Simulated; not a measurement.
# NaHF2: complex band structure, part 2 of 3

Aim: the decay constants that govern tunnelling through NaHF2.

PBE DFT, plane waves, PAW files (the session's first sound run).

So far, gap on the k-mesh (eV): step 2 (band edges) 6.48; step 3 (complex bands, plane (100), k-mesh 7×9×9) 6.49.

## Step 5: Decaying states in the gap, plane (010), k-mesh 7×8×8

Level of this step: PBE DFT, plane waves, PAW files; complex bands by layer matching along the plane's normal.

The same for the (010) plane, at (0, 0) and (0.5, 0), to see how the decay depends on direction.

input.yaml reads:

```yaml
crystal:
  lattice:
    - [3.2442197669, 0.0, 0.0]
    - [-0.8068748978, 5.0035388888, 0.0]
    - [-0.4034374489, 2.5017694444, 2.861674]
  atoms:
    - { symbol: Na, position: [0.5, 0.262752, 0.474496] }
    - { symbol: H, position: [0.0, 0.901683, 0.196634] }
    - { symbol: F, position: [0.10938, 0.716526, 0.160333] }
    - { symbol: F, position: [0.89062, 0.123141, 0.160333] }
kpoints:
  mp_grid: { grid: [7, 8, 8] }
scf:
  occupations: { method: fixed }
hamiltonian:
  xc: pbe
output:
  eigenvalues: true
  transmission:
    leads: [[0, 0]]
    kpoints: [[0.0, 0.0], [0.5, 0.0]]
    e_range: [-1.0, 7.48]
    de: 0.14
```

Launch:

```
$ dft run input.yaml --threads 2 --pin off --max-ram 4096MiB --backend cpu --events-out ev --progress --plain --runs-dir out
```

Numbers of over 12 decimals in the logs are rounded to 6 here.

Output:

```text
[...]
Crystal: 4 atoms, lattice volume = 46.452 Å³
Basis set: ecut = 420 eV, 905 PW (Γ)
Bands: 16, of which v1, the nominal top of the filled ones, is band 12 counted from 1 (11 counted from 0)
Symmetry: 2 space group operations
[...]
k-points: 129 of 448 (time reversal used)
[...]
SCF iter   1: F=—  HF=-3122.189729 eV  |F-HF|=—  |Δ(HF+E_count)|=         —  Δρ=1.21e-3  dr2=3.10e-4  ethr=1.77e-3  ⟨swp⟩=4.2  Hψ=9638  notcnv=0  defer=193
[...]
SCF iter   6: F=-3122.190822 eV  HF=-3122.190822 eV  |F-HF|=9.71e-10  |Δ(HF+E_count)|=   5.72e-8  Δρ=2.21e-6  dr2=9.09e-10  ethr=1.30e-10  ⟨swp⟩=4.1  Hψ=8569  notcnv=0
SCF 1 converged in 6 iterations: F = -3122.190822 eV  dr2 = 9.09e-10
[...]
transmission: 4 of 8 steps passed
transmission: 8 of 8 steps passed
SCF converged after 6 iterations
Free energy (F): -3122.190822 eV
[...]
Internal energy: -3122.190822 eV  (E = F + TS)
E sigma→0 (E₀):  -3122.190822 eV
Fermi energy:    -1.080999 eV
[...]
--- Band table (eV; the first three rows and the last of 129) ---
  k-point 0: bands = [... 8 lower, -1.7839, -1.7358, -1.5804, -1.5475, 5.3994, 12.0978, 14.3878, 15.2368]
  k-point 1: bands = [... 8 lower, -1.9665, -1.7094, -1.6149, -1.5231, 5.8421, 12.0205, 13.3622, 15.4885]
  k-point 2: bands = [... 8 lower, -1.8025, -1.6632, -1.6372, -1.4107, 6.9734, 11.8640, 12.2109, 14.1070]
  k-point 128: bands = [... 8 lower, -2.6799, -1.8883, -1.5400, -1.2123, 10.6244, 12.4526, 12.8369, 13.4257]
--- Transmission ---
  basis      : 143 plane waves across, 4 finite elements along
  points     : 2, as listed
[...]
crystal 0  : F2H1Na1, at the sites [0, 0], period 2.8617 Å: whole cells are its period
[...]
channels       : 0.000000e0 a spin
[...]
slowest decay  : 0.5702 /Å at (0.0000, 0.0000)
```

Run time: 15 s. Hardware: 2 threads of Intel Xeon 6975P-C (Granite Rapids), shared host; peak memory 0.44 GiB; 25 s of CPU time.

Numbers from this step:

| Item | Value |
| --- | --- |
| free energy | -3122.1908 eV |
| Fermi energy | -1.081 eV |
| gap on the k-mesh | 6.480 eV |
| level to which the leads are filled | 3.240 eV from the Fermi level |
| decay constant at the filling level, zone centre | 0.5702 Å⁻¹ |
| decay constant at the filling level, slowest listed point | 0.5702 Å⁻¹ |

K parallel (0, 0); values up to 1.5 1/Å, a degenerate pair printed once or twice; energies at which all values exceed this have no row. Table of Im kz of the slowest decaying states by energy, zero at the highest filled level on the SCF mesh:

| energy (eV) | decay 1 (Å⁻¹) | decay 2 (Å⁻¹) | decay 3 (Å⁻¹) | decay 4 (Å⁻¹) |
| --- | --- | --- | --- | --- |
| -1.000 | 0.134 | 0.863 | 0.889 | 1.30 |
| -0.440 | 0.208 | 0.412 | 0.623 | 0.750 |
| -0.020 | 0.382 | 0.968 | 1.13 | 1.29 |
| 0.540 | 0.481 | 0.504 | 1.17 | 1.22 |
| 0.960 | 0.525 | 0.624 | 1.25 | 1.26 |
| 1.520 | 0.561 | 0.726 | 1.27 | 1.34 |
| 1.940 | 0.575 | 0.779 | 1.28 | 1.39 |
| 2.500 | 0.581 | 0.831 | 1.29 | 1.42 |
| 3.060 | 0.574 | 0.867 | 1.29 | 1.43 |
| 3.480 | 0.560 | 0.888 | 1.29 | 1.44 |
| 4.040 | 0.531 | 0.906 | 1.29 | 1.45 |
| 4.460 | 0.500 | 0.915 | 1.28 | 1.45 |
| 5.020 | 0.443 | 0.921 | 1.27 | 1.47 |
| 5.440 | 0.385 | 0.920 | 1.26 | 1.49 |
| 6.000 | 0.271 | 0.915 | 1.25 | - |
| 6.560 | 0.903 | 1.24 | 1.49 | - |
| 6.980 | 0.890 | 1.22 | 1.47 | - |

K parallel (0.5, 0); values up to 1.5 1/Å, a degenerate pair printed once or twice; energies at which all values exceed this have no row. The Im kz of the slowest decaying states by energy, zero at the highest filled level on the SCF mesh:

| energy (eV) | decay 1 (Å⁻¹) | decay 2 (Å⁻¹) | decay 3 (Å⁻¹) | decay 4 (Å⁻¹) |
| --- | --- | --- | --- | --- |
| -1.00 | 0.244 | 0.620 | 0.698 | 1.28 |
| -0.58 | 0.194 | 0.572 | 0.858 | 0.989 |
| -0.16 | 0.481 | 0.578 | 0.737 | 1.25 |
| -0.02 | 0.256 | 0.511 | 0.692 | 0.752 |
| 0.26 | 0.516 | 0.575 | 0.763 | 0.830 |
| 0.68 | 0.649 | 0.751 | 0.954 | 1.31 |
| 1.10 | 0.704 | 0.827 | 1.03 | 1.31 |
| 1.52 | 0.745 | 0.886 | 1.09 | 1.31 |
| 1.94 | 0.777 | 0.935 | 1.13 | 1.31 |
| 2.36 | 0.800 | 0.978 | 1.17 | 1.31 |
| 2.78 | 0.817 | 1.02 | 1.19 | 1.30 |
| 3.20 | 0.829 | 1.06 | 1.22 | 1.30 |
| 3.62 | 0.835 | 1.12 | 1.23 | 1.30 |
| 4.04 | 0.838 | 1.14 | 1.15 | 1.24 |
| 4.46 | 0.836 | 1.09 | 1.15 | 1.24 |
| 4.88 | 0.830 | 1.07 | 1.14 | 1.23 |
| 5.30 | 0.820 | 1.05 | 1.13 | 1.22 |
| 5.72 | 0.806 | 1.03 | 1.12 | 1.21 |
| 6.14 | 0.789 | 1.01 | 1.11 | 1.20 |
| 6.56 | 0.767 | 0.992 | 1.10 | 1.18 |
| 6.98 | 0.741 | 0.973 | 1.08 | 1.16 |
| 7.40 | 0.710 | 0.954 | 1.07 | 1.14 |

At the listed wavevectors the last open channel is at -0.02 eV and the next at +6.56 eV on the grid. At +3.20 eV, the grid energy nearest the filling level (the middle of the gap on the SCF mesh), the slowest state at the listed wavevectors decays with κ = 0.570 Å⁻¹, its amplitude falling by e over 1.8 Å; the first such run, plane (100), gave 0.535 Å⁻¹.

## Step 6: Decay over the two-dimensional zone, plane (010), k-mesh 7×8×8

The listed points could miss the slowest state, so one energy near mid-gap is solved on a mesh of 16×12.

Edit input.yaml of step 5 so:

```diff
@@ -18,6 +18,2 @@
   eigenvalues: true
-  transmission:
-    leads: [[0, 0]]
-    kpoints: [[0.0, 0.0], [0.5, 0.0]]
-    e_range: [-1.0, 7.48]
-    de: 0.14
+  transmission: { leads: [[0, 0]], kmesh: [16, 12], e_range: [3.24, 3.25], de: 0.05 }
```

Output:

```text
[...]
Crystal: 4 atoms, lattice volume = 46.452 Å³
Basis set: ecut = 420 eV, 905 PW (Γ)
Bands: 16, of which v1, the nominal top of the filled ones, is band 12 counted from 1 (11 counted from 0)
Symmetry: 2 space group operations
[...]
k-points: 129 of 448 (time reversal used)
[...]
SCF iter   1: F=—  HF=-3122.189729 eV  |F-HF|=—  |Δ(HF+E_count)|=         —  Δρ=1.21e-3  dr2=3.10e-4  ethr=1.77e-3  ⟨swp⟩=4.2  Hψ=9638  notcnv=0  defer=193
[...]
SCF iter   6: F=-3122.190822 eV  HF=-3122.190822 eV  |F-HF|=9.71e-10  |Δ(HF+E_count)|=   5.72e-8  Δρ=2.21e-6  dr2=9.09e-10  ethr=1.30e-10  ⟨swp⟩=4.1  Hψ=8569  notcnv=0
SCF 1 converged in 6 iterations: F = -3122.190822 eV  dr2 = 9.09e-10
[...]
transmission: 48 of 392 steps passed
transmission: 80 of 392 steps passed
[...]
transmission: 392 of 392 steps passed
SCF converged after 6 iterations
Free energy (F): -3122.190822 eV
[...]
Internal energy: -3122.190822 eV  (E = F + TS)
E sigma→0 (E₀):  -3122.190822 eV
Fermi energy:    -1.080999 eV
[...]
--- Band table (eV; the first three rows and the last of 129) ---
  k-point 0: bands = [... 8 lower, -1.7839, -1.7358, -1.5804, -1.5475, 5.3994, 12.0978, 14.3878, 15.2368]
  k-point 1: bands = [... 8 lower, -1.9665, -1.7094, -1.6149, -1.5231, 5.8421, 12.0205, 13.3622, 15.4885]
  k-point 2: bands = [... 8 lower, -1.8025, -1.6632, -1.6372, -1.4107, 6.9734, 11.8640, 12.2109, 14.1070]
  k-point 128: bands = [... 8 lower, -2.6799, -1.8883, -1.5400, -1.2123, 10.6244, 12.4526, 12.8369, 13.4257]
--- Transmission ---
  basis      : 143 plane waves across, 4 finite elements along
  points     : 98, standing for a mesh of 16 x 12
[...]
crystal 0  : F2H1Na1, at the sites [0, 0], period 2.8617 Å: whole cells are its period
[...]
channels       : 0.000000e0 a spin
[...]
slowest decay  : 0.5690 /Å at (0.0000, 0.0000)
```

Wall time 36 s (2 threads); peak memory 0.43 GiB; 53 s of CPU time.

Numbers from this step:

```
least decay constant on the mesh : 0.569 Å⁻¹
```

Slowest decay constant (1/Å; 0 where a channel is open) over k1 and k2. At 3.2400 eV from the Fermi level.

Values, 12 rows by 16 columns:
```
0.95 0.90 0.85 0.80 0.76 0.73 0.71 0.70 0.71 0.72 0.75 0.79 0.81 0.85 0.90 0.95
0.91 0.88 0.83 0.78 0.74 0.70 0.68 0.66 0.67 0.68 0.71 0.75 0.79 0.84 0.88 0.91
0.87 0.85 0.81 0.76 0.72 0.68 0.65 0.63 0.63 0.65 0.68 0.71 0.76 0.80 0.84 0.87
0.85 0.83 0.80 0.75 0.70 0.66 0.62 0.60 0.60 0.61 0.64 0.68 0.73 0.78 0.82 0.84
0.83 0.82 0.79 0.74 0.69 0.65 0.61 0.58 0.58 0.59 0.62 0.66 0.71 0.75 0.80 0.83
0.83 0.82 0.79 0.74 0.70 0.65 0.61 0.58 0.57 0.58 0.61 0.65 0.70 0.74 0.79 0.82
0.83 0.83 0.80 0.75 0.71 0.66 0.62 0.59 0.58 0.58 0.61 0.65 0.69 0.74 0.79 0.82
0.85 0.84 0.82 0.78 0.73 0.68 0.64 0.61 0.60 0.60 0.62 0.66 0.70 0.75 0.80 0.83
0.87 0.87 0.84 0.80 0.76 0.71 0.68 0.65 0.63 0.63 0.65 0.68 0.72 0.76 0.81 0.85
0.91 0.91 0.88 0.84 0.79 0.75 0.71 0.68 0.67 0.66 0.68 0.70 0.74 0.78 0.83 0.88
0.95 0.95 0.90 0.85 0.81 0.79 0.75 0.72 0.71 0.70 0.71 0.73 0.76 0.80 0.85 0.90
1.01 0.93 0.87 0.83 0.79 0.76 0.74 0.74 0.75 0.74 0.74 0.76 0.79 0.83 0.87 0.93
```
Columns: k1 (b1) from -0.5 to 0.438; rows upwards: k2 (b2) from -0.5 to 0.417.

The least value on the mesh is 0.569 Å⁻¹ at +3.24 eV. At that energy the listed points give about 0.569 Å⁻¹ by interpolation, so the mesh holds no clearly slower state.

## Step 7: Band edges at another level

Against step 2, at the same geometry, the functional changes.

Total energies of two functionals don't compare.

This step: PBEsol DFT, plane waves, PAW files.

The edges again with PBEsol, at the same atoms.

input.yaml reads:

```yaml
crystal:
  lattice:
    - [2.53409, -2.861674, 0.0]
    - [2.53409, 2.861674, 0.0]
    - [-0.516493, 0.0, 3.202842]
  atoms:
    - { symbol: Na, position: [0.262752, 0.737248, 0.5] }
    - { symbol: H, position: [0.901683, 0.098317, 0.0] }
    - { symbol: F, position: [0.123141, 0.283474, 0.89062] }
    - { symbol: F, position: [0.716526, 0.876859, 0.10938] }
kpoints:
  mp_grid: { grid: [6, 6, 7] }
  band_path: { path: [VBM, CBM], npoints: 30 }
scf:
  occupations: { method: fixed }
hamiltonian:
  xc: pbesol
output:
  eigenvalues: true
```

Output:

```text
[...]
Crystal: 4 atoms, lattice volume = 46.452 Å³
Basis set: ecut = 420 eV, 905 PW (Γ)
Bands: 16, of which v1, the nominal top of the filled ones, is band 12 counted from 1 (11 counted from 0)
Symmetry: 2 space group operations
[...]
k-points: 76 of 252 (time reversal used)
[...]
SCF iter   1: F=—  HF=-3095.642919 eV  |F-HF|=—  |Δ(HF+E_count)|=         —  Δρ=9.86e-3  dr2=2.61e-2  ethr=1.77e-3  ⟨swp⟩=4.1  Hψ=5660  notcnv=0  defer=105
[...]
SCF iter   6: F=-3095.635785 eV  HF=-3095.635785 eV  |F-HF|=2.09e-9  |Δ(HF+E_count)|=   5.42e-8  Δρ=2.36e-6  dr2=1.10e-9  ethr=1.26e-10  ⟨swp⟩=4.0  Hψ=4812  notcnv=0
SCF 1 converged in 6 iterations: F = -3095.635785 eV  dr2 = 1.10e-9
[...]
NSCF: frozen V_eff on 68 k-points
[...]
SCF converged after 6 iterations
Free energy (F): -3095.635785 eV
[...]
Internal energy: -3095.635785 eV  (E = F + TS)
E sigma→0 (E₀):  -3095.635785 eV
Fermi energy:    -1.131058 eV
[...]
--- Band table (eV; the first three rows and the last of 76) ---
  k-point 0: bands = [... 8 lower, -1.8439, -1.7954, -1.6372, -1.6082, 5.2821, 11.9031, 14.2086, 15.0999]
  k-point 1: bands = [... 8 lower, -2.0511, -1.8146, -1.6877, -1.5095, 5.7541, 12.0062, 13.9159, 14.8490]
  k-point 2: bands = [... 8 lower, -2.0507, -1.8495, -1.6739, -1.5248, 6.9527, 11.8870, 12.8001, 15.1785]
  k-point 75: bands = [... 8 lower, -2.7433, -1.8402, -1.6526, -1.2313, 10.5897, 12.3915, 12.6637, 13.3832]
```

Elapsed: 8 s, on 2 threads; peak memory 0.37 GiB.

This step gave:

```
free energy        : -3095.6358 eV
Fermi energy       : -1.131 eV
gap on the k-mesh  : 6.413 eV
gap on path        : 6.413 eV, by band count; negative where bands overlap
direct gap on path : 6.890 eV
```

Electronic bands along the path, in eV, zero at the Fermi level (highest filled level under fixed occupations); v1 is the highest filled band, c1 the lowest empty one:

| point | v4 | v3 | v2 | v1 | c1 |
| --- | --- | --- | --- | --- | --- |
| VBM | -0.65 | -0.62 | -0.49 | 0.00 | 10.86 |
| halfway | -1.19 | -0.61 | -0.53 | -0.22 | 8.45 |
| CBM | -0.71 | -0.66 | -0.51 | -0.48 | 6.41 |

The electronic bands as a text plot (rows in eV; labels by their first letter):

```
   10.6 |++++++++++++++
    9.9 |              ++++++
    9.3 |                    +++
    8.6 |                       ++++++
    7.9 |                             +++++++
    7.3 |                                    ++++++
    6.6 |                                          ++++++++++++++
    5.9 |
    5.3 |
    4.6 |
    3.9 |
    3.3 |
    2.6 |
    1.9 |
    1.3 |
    0.6 |
   -0.1 |****************************************
   -0.7 |********************************************************
   -1.4 |                    *****************************
   -2.0 |*************************
   -2.7 |
   -3.4 |
   -4.0 |
   -4.7 |********************************************************
         V                                                      C
```

The searched edges give 6.41 eV, as on the mesh.

## Step 8: Complex bands at another level

This step: PBEsol DFT, plane waves, PAW files; complex bands by layer matching along the plane's normal.

The complex bands at that level, over its own gap, at (0, 0) and (0.5, 0).

input.yaml reads:

```yaml
crystal:
  lattice:
    - [3.2442197669, 0.0, 0.0]
    - [0.0, 5.723348, 0.0]
    - [0.4034374489, 2.861674, 2.5017694444]
  atoms:
    - { symbol: Na, position: [0.5, 0.737248, 0.0] }
    - { symbol: H, position: [0.0, 0.098317, 0.0] }
    - { symbol: F, position: [0.10938, 0.876859, 0.406615] }
    - { symbol: F, position: [0.89062, 0.283474, 0.593385] }
kpoints:
  mp_grid: { grid: [7, 9, 9] }
scf:
  occupations: { method: fixed }
hamiltonian:
  xc: pbesol
output:
  eigenvalues: true
  transmission:
    leads: [[0, 0]]
    kpoints: [[0.0, 0.0], [0.5, 0.0]]
    e_range: [-1.0, 7.41]
    de: 0.17
```

Output:

```text
[...]
Crystal: 4 atoms, lattice volume = 46.452 Å³
Basis set: ecut = 420 eV, 905 PW (Γ)
Bands: 16, of which v1, the nominal top of the filled ones, is band 12 counted from 1 (11 counted from 0)
Symmetry: 2 space group operations
[...]
k-points: 160 of 567 (time reversal used)
[...]
SCF iter   1: F=—  HF=-3095.642911 eV  |F-HF|=—  |Δ(HF+E_count)|=         —  Δρ=9.86e-3  dr2=2.61e-2  ethr=1.77e-3  ⟨swp⟩=4.1  Hψ=11928  notcnv=0  defer=221
[...]
SCF iter   6: F=-3095.635774 eV  HF=-3095.635774 eV  |F-HF|=2.04e-9  |Δ(HF+E_count)|=   5.44e-8  Δρ=2.32e-6  dr2=1.08e-9  ethr=1.26e-10  ⟨swp⟩=4.0  Hψ=10168  notcnv=0
SCF 1 converged in 6 iterations: F = -3095.635774 eV  dr2 = 1.08e-9
[...]
transmission: 4 of 8 steps passed
transmission: 8 of 8 steps passed
SCF converged after 6 iterations
Free energy (F): -3095.635774 eV
[...]
Internal energy: -3095.635774 eV  (E = F + TS)
E sigma→0 (E₀):  -3095.635774 eV
Fermi energy:    -1.143413 eV
[...]
--- Band table (eV; the first three rows and the last of 160) ---
  k-point 0: bands = [... 8 lower, -1.8439, -1.7954, -1.6372, -1.6081, 5.2822, 11.9031, 14.2086, 15.0999]
  k-point 1: bands = [... 8 lower, -1.9846, -1.7902, -1.6748, -1.5451, 5.7608, 11.5450, 13.6157, 15.2630]
  k-point 2: bands = [... 8 lower, -2.3045, -1.7511, -1.6631, -1.3897, 6.9543, 10.9837, 12.3055, 14.7985]
  k-point 159: bands = [... 8 lower, -2.3889, -2.0249, -1.7599, -1.4704, 9.8490, 11.3011, 12.2954, 12.9396]
--- Transmission ---
  basis      : 161 plane waves across, 4 finite elements along
  points     : 2, as listed
[...]
crystal 0  : Na1H1F2, at the sites [0, 0], period 2.5018 Å: whole cells are its period
[...]
channels       : 0.000000e0 a spin
[...]
slowest decay  : 0.5313 /Å at (0.0000, 0.0000)
```

It took 19 s on 2 threads; peak memory 0.46 GiB; 33 s of CPU time.

Numbers from this step:

- Fermi energy: -1.143 eV
- gap on the k-mesh: 6.426 eV
- level to which the leads are filled: 3.213 eV from the Fermi level
- decay constant at the filling level, zone centre: 0.5313 Å⁻¹
- decay constant at the filling level, slowest listed point: 0.5313 Å⁻¹

K parallel (0, 0); values up to 1.5 1/Å, a degenerate pair printed once or twice; energies at which all values exceed this have no row. Table of Im kz of the slowest decaying states by energy, zero at the highest filled level on the SCF mesh:

| energy (eV) | decay 1 (Å⁻¹) | decay 2 (Å⁻¹) | decay 3 (Å⁻¹) | decay 4 (Å⁻¹) |
| --- | --- | --- | --- | --- |
| -1.00 | 0.977 | 1.07 | 1.08 | 1.44 |
| -0.66 | 0.244 | 0.571 | 0.829 | 0.985 |
| -0.15 | 0.297 | 0.375 | 0.832 | 0.920 |
| 0.02 | 0.112 | 0.342 | 0.417 | 0.837 |
| 0.19 | 0.377 | 0.451 | 0.499 | 0.849 |
| 0.70 | 0.450 | 0.532 | 0.868 | 0.896 |
| 1.04 | 0.482 | 0.571 | 0.926 | 0.997 |
| 1.55 | 0.514 | 0.615 | 0.965 | 1.13 |
| 1.89 | 0.527 | 0.638 | 0.987 | 1.19 |
| 2.40 | 0.537 | 0.664 | 1.01 | 1.26 |
| 2.74 | 0.538 | 0.678 | 1.03 | 1.27 |
| 3.08 | 0.535 | 0.688 | 1.04 | 1.26 |
| 3.59 | 0.521 | 0.699 | 1.06 | 1.26 |
| 3.93 | 0.506 | 0.704 | 1.07 | 1.26 |
| 4.44 | 0.473 | 0.706 | 1.08 | 1.25 |
| 4.78 | 0.444 | 0.705 | 1.08 | 1.24 |
| 5.29 | 0.384 | 0.700 | 1.09 | 1.23 |
| 5.63 | 0.330 | 0.694 | 1.09 | 1.22 |
| 6.14 | 0.205 | 0.682 | 1.10 | 1.21 |
| 6.48 | 0.671 | 1.10 | 1.20 | 1.31 |
| 6.99 | 0.650 | 1.10 | 1.18 | 1.29 |
| 7.33 | 0.634 | 1.10 | 1.17 | 1.28 |

K parallel (0.5, 0); values up to 1.5 1/Å, a degenerate pair printed once or twice; energies at which all values exceed this have no row. Im kz of the slowest decaying states against energy, zero at the highest filled level on the SCF mesh:

| energy (eV) | decay 1 (Å⁻¹) | decay 2 (Å⁻¹) | decay 3 (Å⁻¹) | decay 4 (Å⁻¹) |
| --- | --- | --- | --- | --- |
| -1.000 | 0.282 | 1.24 | - | - |
| -0.490 | 0.119 | 0.124 | 1.04 | - |
| 0.020 | 0.473 | 0.475 | 0.522 | 0.961 |
| 0.530 | 0.595 | 0.614 | 0.992 | 1.22 |
| 1.040 | 0.674 | 0.700 | 1.03 | 1.30 |
| 1.550 | 0.732 | 0.761 | 1.07 | 1.35 |
| 2.060 | 0.777 | 0.807 | 1.10 | 1.37 |
| 2.570 | 0.812 | 0.842 | 1.12 | 1.39 |
| 3.080 | 0.841 | 0.870 | 1.14 | 1.39 |
| 3.420 | 0.857 | 0.885 | 1.15 | 1.39 |
| 3.930 | 0.859 | 0.877 | 0.950 | 1.16 |
| 4.440 | 0.833 | 0.895 | 1.01 | 1.17 |
| 4.950 | 0.812 | 0.910 | 1.05 | 1.18 |
| 5.460 | 0.791 | 0.924 | 1.09 | 1.18 |
| 5.970 | 0.767 | 0.937 | 1.13 | 1.18 |
| 6.480 | 0.739 | 0.950 | 1.18 | 1.31 |
| 6.990 | 0.707 | 0.964 | 1.19 | 1.21 |

At the listed wavevectors the last open channel is at -0.15 eV and the next at +6.48 eV on the grid. At +3.25 eV, the grid energy nearest the filling level (the middle of the gap on the SCF mesh), the slowest state at the listed wavevectors decays with κ = 0.531 Å⁻¹, its amplitude falling by e over 1.9 Å; the first such run, plane (100), gave 0.535 Å⁻¹.

(Part 2 of 3 ends here.)

[Logs are printed without paths, hosts, clocks, repeated set-up lines and the standing remarks that a program may print on its own settings, such as how far it seeks lower states.]

[Hosts, paths, dates, database ids (printed as entryN), source tags and the programs' standing remarks are cut or masked in the printed files.]
